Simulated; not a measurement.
# Lattice dynamics of CsI (Pm-3m), part 2 of 2

Wanted: phonon frequencies of CsI (Pm-3m) and what follows from them.

DFT PBEsol, scalar-relativistic, plane waves, PAW.

So far. Step 3 (Tight relaxation): The forces vanish by symmetry and the pressure is 0.000 GPa, within the tolerances set. The cell now holds 45.78 Å³/atom. The relaxed cell has a = 4.507 Å (conventional setting).

## Step 4: Zone-centre response

The zone centre is the only wavevector solved here; it holds the modes that light can see, as far as symmetry allows. The response to a homogeneous field gives the Born charges and the dielectric tensor.

Contents of input.yaml:

```yaml
crystal:
  lattice:
    - [4.5070987057, 0.0, 0.0]
    - [0.0, 4.5070987057, 0.0]
    - [0.0, 0.0, 4.5070987057]
  atoms:
    - { symbol: Cs, position: [0.0, 0.0, 0.0] }
    - { symbol: I, position: [0.5, 0.5, 0.5] }
kpoints:
  mp_grid: { grid: [6, 6, 6] }
hamiltonian:
  xc: pbesol
scf:
  occupations: { method: fixed }
output:
  eigenvalues: true
phonons:
  method: dfpt
  dielectric: true
  rigid_motions: translations
```

Launch:

```bash
$ dft run input.yaml --threads 4 --pin off --max-ram 7168MiB --backend cpu --events-out ev --progress --plain --runs-dir out
```

Numbers of over 12 decimals in the logs are rounded to 6 here.

The program printed:

```text
[...]
Crystal: 2 atoms, lattice volume = 91.557 Å³
Basis set: ecut = 420 eV, 1791 PW (Γ), exchange–correlation on 64×64×64 points (8 copies of the dense FFT grid, shifted against one another)
Bands: 17, of which v1, the nominal top of the filled ones, is band 13 counted from 1 (12 counted from 0)
Symmetry: 48 space group operations
k-points: 40 of 216 (irreducible under 8 space group operations, time reversal used)
[...]
SCF iter   1: F=—  HF=-13021.172273 eV  |F-HF|=—  |Δ(HF+E_count)|=         —  Δρ=1.66e-3  dr2=3.14e-3  ethr=1.77e-3  ⟨swp⟩=6.0  Hψ=3215  notcnv=0  defer=69
[...]
SCF iter   7: F=-13021.172855 eV  HF=-13021.172855 eV  |F-HF|=1.09e-11  |Δ(HF+E_count)|=   1.34e-9  Δρ=1.92e-7  dr2=4.17e-11  ethr=1.00e-12  ⟨swp⟩=9.9  Hψ=5196  notcnv=0
SCF 1 converged in 7 iterations: F = -13021.172855 eV  dr2 = 4.17e-11
[...]
DFPT response loops at Γ: preconditioner auto → none (the input reference at scf.mixing.eps_inf says where Resta's filter doesn't serve); β = 0.50; Broyden in place of MSR1
── the response to a field inside a basis, on 6×6×6 k-points: an SCF that follows is theirs, and a resumed run solves both again ──
Bands: 14, of which v1, the nominal top of the filled ones, is band 13 counted from 1 (12 counted from 0)
k-points: 10 of 216
[...]
Eigensolver: Dense (10 Hₖ)
SCF iter   1: F=—  HF=-13021.171151 eV  |F-HF|=—  |Δ(HF+E_count)|=         —  Δρ=5.37e-5  dr2=5.45e-7  ethr=1.00e-1
[...]
SCF iter   3: F=-13021.171153 eV  HF=-13021.171153 eV  |F-HF|=1.27e-8  |Δ(HF+E_count)|=   3.63e-7  Δρ=4.89e-6  dr2=8.59e-9  ethr=5.25e-10
SCF 1 converged in 3 iterations: F = -13021.171153 eV  dr2 = 8.59e-9
[...]
SCF converged after 7 iterations
Free energy (F): -13021.172855 eV
[...]
Internal energy: -13021.172855 eV  (E = F + TS)
E sigma→0 (E₀):  -13021.172855 eV
Fermi energy:    4.228315 eV
[...]
--- Band table (eV; the first three rows and the last of 40) ---
  k-point 0: bands = [... 9 lower, -2.7445, 4.1492, 4.1492, 4.1492, 8.0736, 8.2611, 8.2611, 12.0810]
  k-point 1: bands = [... 9 lower, -2.7254, 3.6279, 4.1045, 4.1045, 8.4325, 8.6494, 8.9515, 11.9713]
  k-point 2: bands = [... 9 lower, -2.6866, 2.8565, 4.0121, 4.0121, 8.9096, 9.8646, 10.3505, 11.6081]
  k-point 39: bands = [... 9 lower, -3.0317, 2.8016, 2.8016, 2.8016, 11.4279, 11.4279, 11.4279, 12.2418]
--- Phonons (Γ-DFPT): 2 representative perturbations + reference, on 40 of 216 k-points (Σ response iterations 5) ---
  k mesh reduced under 8 symmetry operations, with k and −k counted as one. Each operation leaves every solved perturbation unchanged. A smaller set is not considered because the run solves the response to a homogeneous field
  ASR residual: 3.563e-5 → 0.000e0 eV/Å²; symmetrization residual: 3.393e-5 eV/Å²
  ASR residual per site (eV/Å²): 2.58e-5 3.56e-5
  Γ frequencies (cm⁻¹): 0.00 0.00 0.00 58.32 58.32 58.32
  ε∞ (high-frequency dielectric tensor):
        3.497435     0.000000     0.000000
        0.000000     3.497435     0.000000
        0.000000     0.000000     3.497435
  ε⁰ (static dielectric tensor: ions relaxed, cell fixed):
        7.745845    -0.000000     0.000000
       -0.000000     7.745845     0.000000
        0.000000     0.000000     7.745845
  ε⁰ − ε∞ (ionic part):
        4.248409    -0.000000     0.000000
       -0.000000     4.248409     0.000000
        0.000000     0.000000     4.248409
  softest optical mode at Γ: 58.32 cm⁻¹; the repairs (sum rule, projections) moved no ω² at Γ by more than (0.72 cm⁻¹)²
  Born effective charges Z* (e; rows j = field, columns β = displacement):
    site 0:
         1.32113    0.00000    0.00000
        -0.00000    1.32113    0.00000
         0.00000    0.00000    1.32113
    site 1:
        -1.32113   -0.00000   -0.00000
         0.00000   -1.32113   -0.00000
         0.00000   -0.00000   -1.32113
  Z* charge neutrality: 3.993e-3 e pre-enforcement
  solved inside a basis spanned on kpoints, on 6×6×6 k-points, its susceptibility summed on 10×10×10: ε∞ is read to err by 9.1e-3, Z* by 2.0e-2 e (field_mesh: kpoints solves on kpoints); Z* is corrected for what the basis lacks
  optical modes at Γ without the LO–TO term, one row a degenerate level:
      ω (cm⁻¹)  modes    IR ((D/Å)²/amu)
         58.32      3             1.8608
  optical modes at Γ + LO–TO along q̂ = [1.0000, 0.0000, 0.0000]:
      ω (cm⁻¹)  modes    IR ((D/Å)²/amu)
         58.32      2             1.2406
         86.79      1             0.6203
  optical modes at Γ + LO–TO along q̂ = [0.0000, 1.0000, 0.0000]:
      ω (cm⁻¹)  modes    IR ((D/Å)²/amu)
         58.32      2             1.2406
         86.79      1             0.6203
  optical modes at Γ + LO–TO along q̂ = [0.0000, 0.0000, 1.0000]:
      ω (cm⁻¹)  modes    IR ((D/Å)²/amu)
         58.32      2             1.2406
         86.79      1             0.6203
```

Run time: 10 s. Hardware: 4 threads of Arm Neoverse V2, shared host; peak memory 0.59 GiB.

In the SCF lines HF is the Harris–Foulkes energy and dr2 the Hartree energy of the density residual, in eV; the loop may stop once dr2 is under the threshold and the program's other checks hold. Hψ counts applications of the Hamiltonian.

This step gave:

```
sum-rule residual before enforcement                    : 3.56e-5 eV/Å²
miss of the charge sum rule                             : 0.003993 e
estimated error of the dielectric tensor                : 0.009125
estimated error of the Born charges                     : 0.02044 e
point group                                             : m-3m
highest optical mode at the zone centre (no LO-TO term) : 58.32 cm⁻¹
lowest optical zone-centre mode                         : 58.32 cm⁻¹
mean high-frequency dielectric constant                 : 3.497
largest Born charge (third of the trace)                : 1.321 e
mean static dielectric constant                         : 7.746
top of the zone-centre spectrum with the field          : 86.79 cm⁻¹
```

Without the LO-TO term. Patterns of degenerate modes are one choice out of their space. The modes at Γ (shares of kinetic energy by element, %):

| mode | frequency (cm⁻¹) | symmetry | Cs % | I % |
| --- | --- | --- | --- | --- |
| 1 | 0.0 | acoustic | 51 | 49 |
| 2 | 0.0 | acoustic | 51 | 49 |
| 3 | 0.0 | acoustic | 51 | 49 |
| 4 | 58.3 | T1u | 49 | 51 |
| 5 | 58.3 | T1u | 49 | 51 |
| 6 | 58.3 | T1u | 49 | 51 |

Displacements in mode 4 (58.3 cm⁻¹), the largest set to 1:
```
Cs1  0.00  0.00 -0.95
I2   0.00  0.00  1.00
```

Optical modes at the zone centre, without and with the macroscopic field of the longitudinal modes; each column is sorted by frequency, so a row need not hold one and the same mode. Modes with and without the field, by row:

| rank among optical modes | no field (cm⁻¹) | q along (1, 0, 0) (cm⁻¹) |
| --- | --- | --- |
| 1 | 58.3 | 58.3 |
| 2 | 58.3 | 58.3 |
| 3 | 58.3 | 86.8 |

Born charge (rows field, columns displacement) (e), principal values of the symmetric part by kind of site:

| atom | atoms with these values | low | middle | high | mean |
| --- | --- | --- | --- | --- | --- |
| Cs1 | 1 | 1.32 | 1.32 | 1.32 | 1.32 |
| I2 | 1 | -1.32 | -1.32 | -1.32 | -1.32 |

In full for Cs1:

```
1.32 0.00 0.00
0.00 1.32 0.00
0.00 0.00 1.32
```

High-frequency dielectric tensor:

```
3.50 0.00 0.00
0.00 3.50 0.00
0.00 0.00 3.50
```

Static dielectric tensor (ions relaxed, fixed cell):

```
7.75 0.00 0.00
0.00 7.75 0.00
0.00 0.00 7.75
```

Transverse modes. Lines of the infrared spectrum (strongest = 100):

| position (cm⁻¹) | label | relative intensity |
| --- | --- | --- |
| 58 | T1u | 100 |

Before it was imposed, the acoustic sum rule was missed by 3.6e-5 eV/Å² and the charge sum rule by 0.0040 e. Small misses are needed for a sound result but don't prove that mesh and cutoff are converged. The lowest optical mode is real, 58.3 cm⁻¹.

## Step 5: Results

| Property | Result |
| --- | --- |
| space group after relaxation (within 0.01 Å) | Pm-3m |
| volume per atom | 45.8 Å³ |
| gap on the k-mesh | 3.85 eV |
| highest optical mode at the zone centre (no LO-TO term) | 58.3 cm⁻¹ |
| top of the zone-centre spectrum with the field | 86.8 cm⁻¹ |
| lowest optical zone-centre mode | 58.3 cm⁻¹ |
| mean high-frequency dielectric constant | 3.50 |
| mean static dielectric constant | 7.75 |
| largest Born charge (third of the trace) | 1.32 e |
| imaginary modes at Γ (the only wavevector solved) | none |

In words: The structure is stable against zone-centre distortions, since no mode there is imaginary; other wavevectors were not solved, so zone-boundary instabilities are untested. Without the field, the optical modes at Γ form one degenerate level at 58 cm⁻¹. No dispersion was computed. With the macroscopic field of the longitudinal modes the top of the zone-centre spectrum lies at 87 cm⁻¹, against 58 cm⁻¹ without it. Lattice motion raises the mean dielectric constant from 3.497 to 7.746. The strongest infrared line is at 58 cm⁻¹. Spin-orbit coupling is left out, which can matter for the heavy elements here. These are harmonic frequencies at zero temperature: anharmonic shifts, linewidths and thermal expansion are left out.

[Logs are printed without paths, hosts, clocks, repeated set-up lines and the standing remarks that a program may print on its own settings, such as how far it seeks lower states.]

[Hosts, paths, dates, database ids (printed as entryN), source tags and the programs' standing remarks are cut or masked in the printed files.]
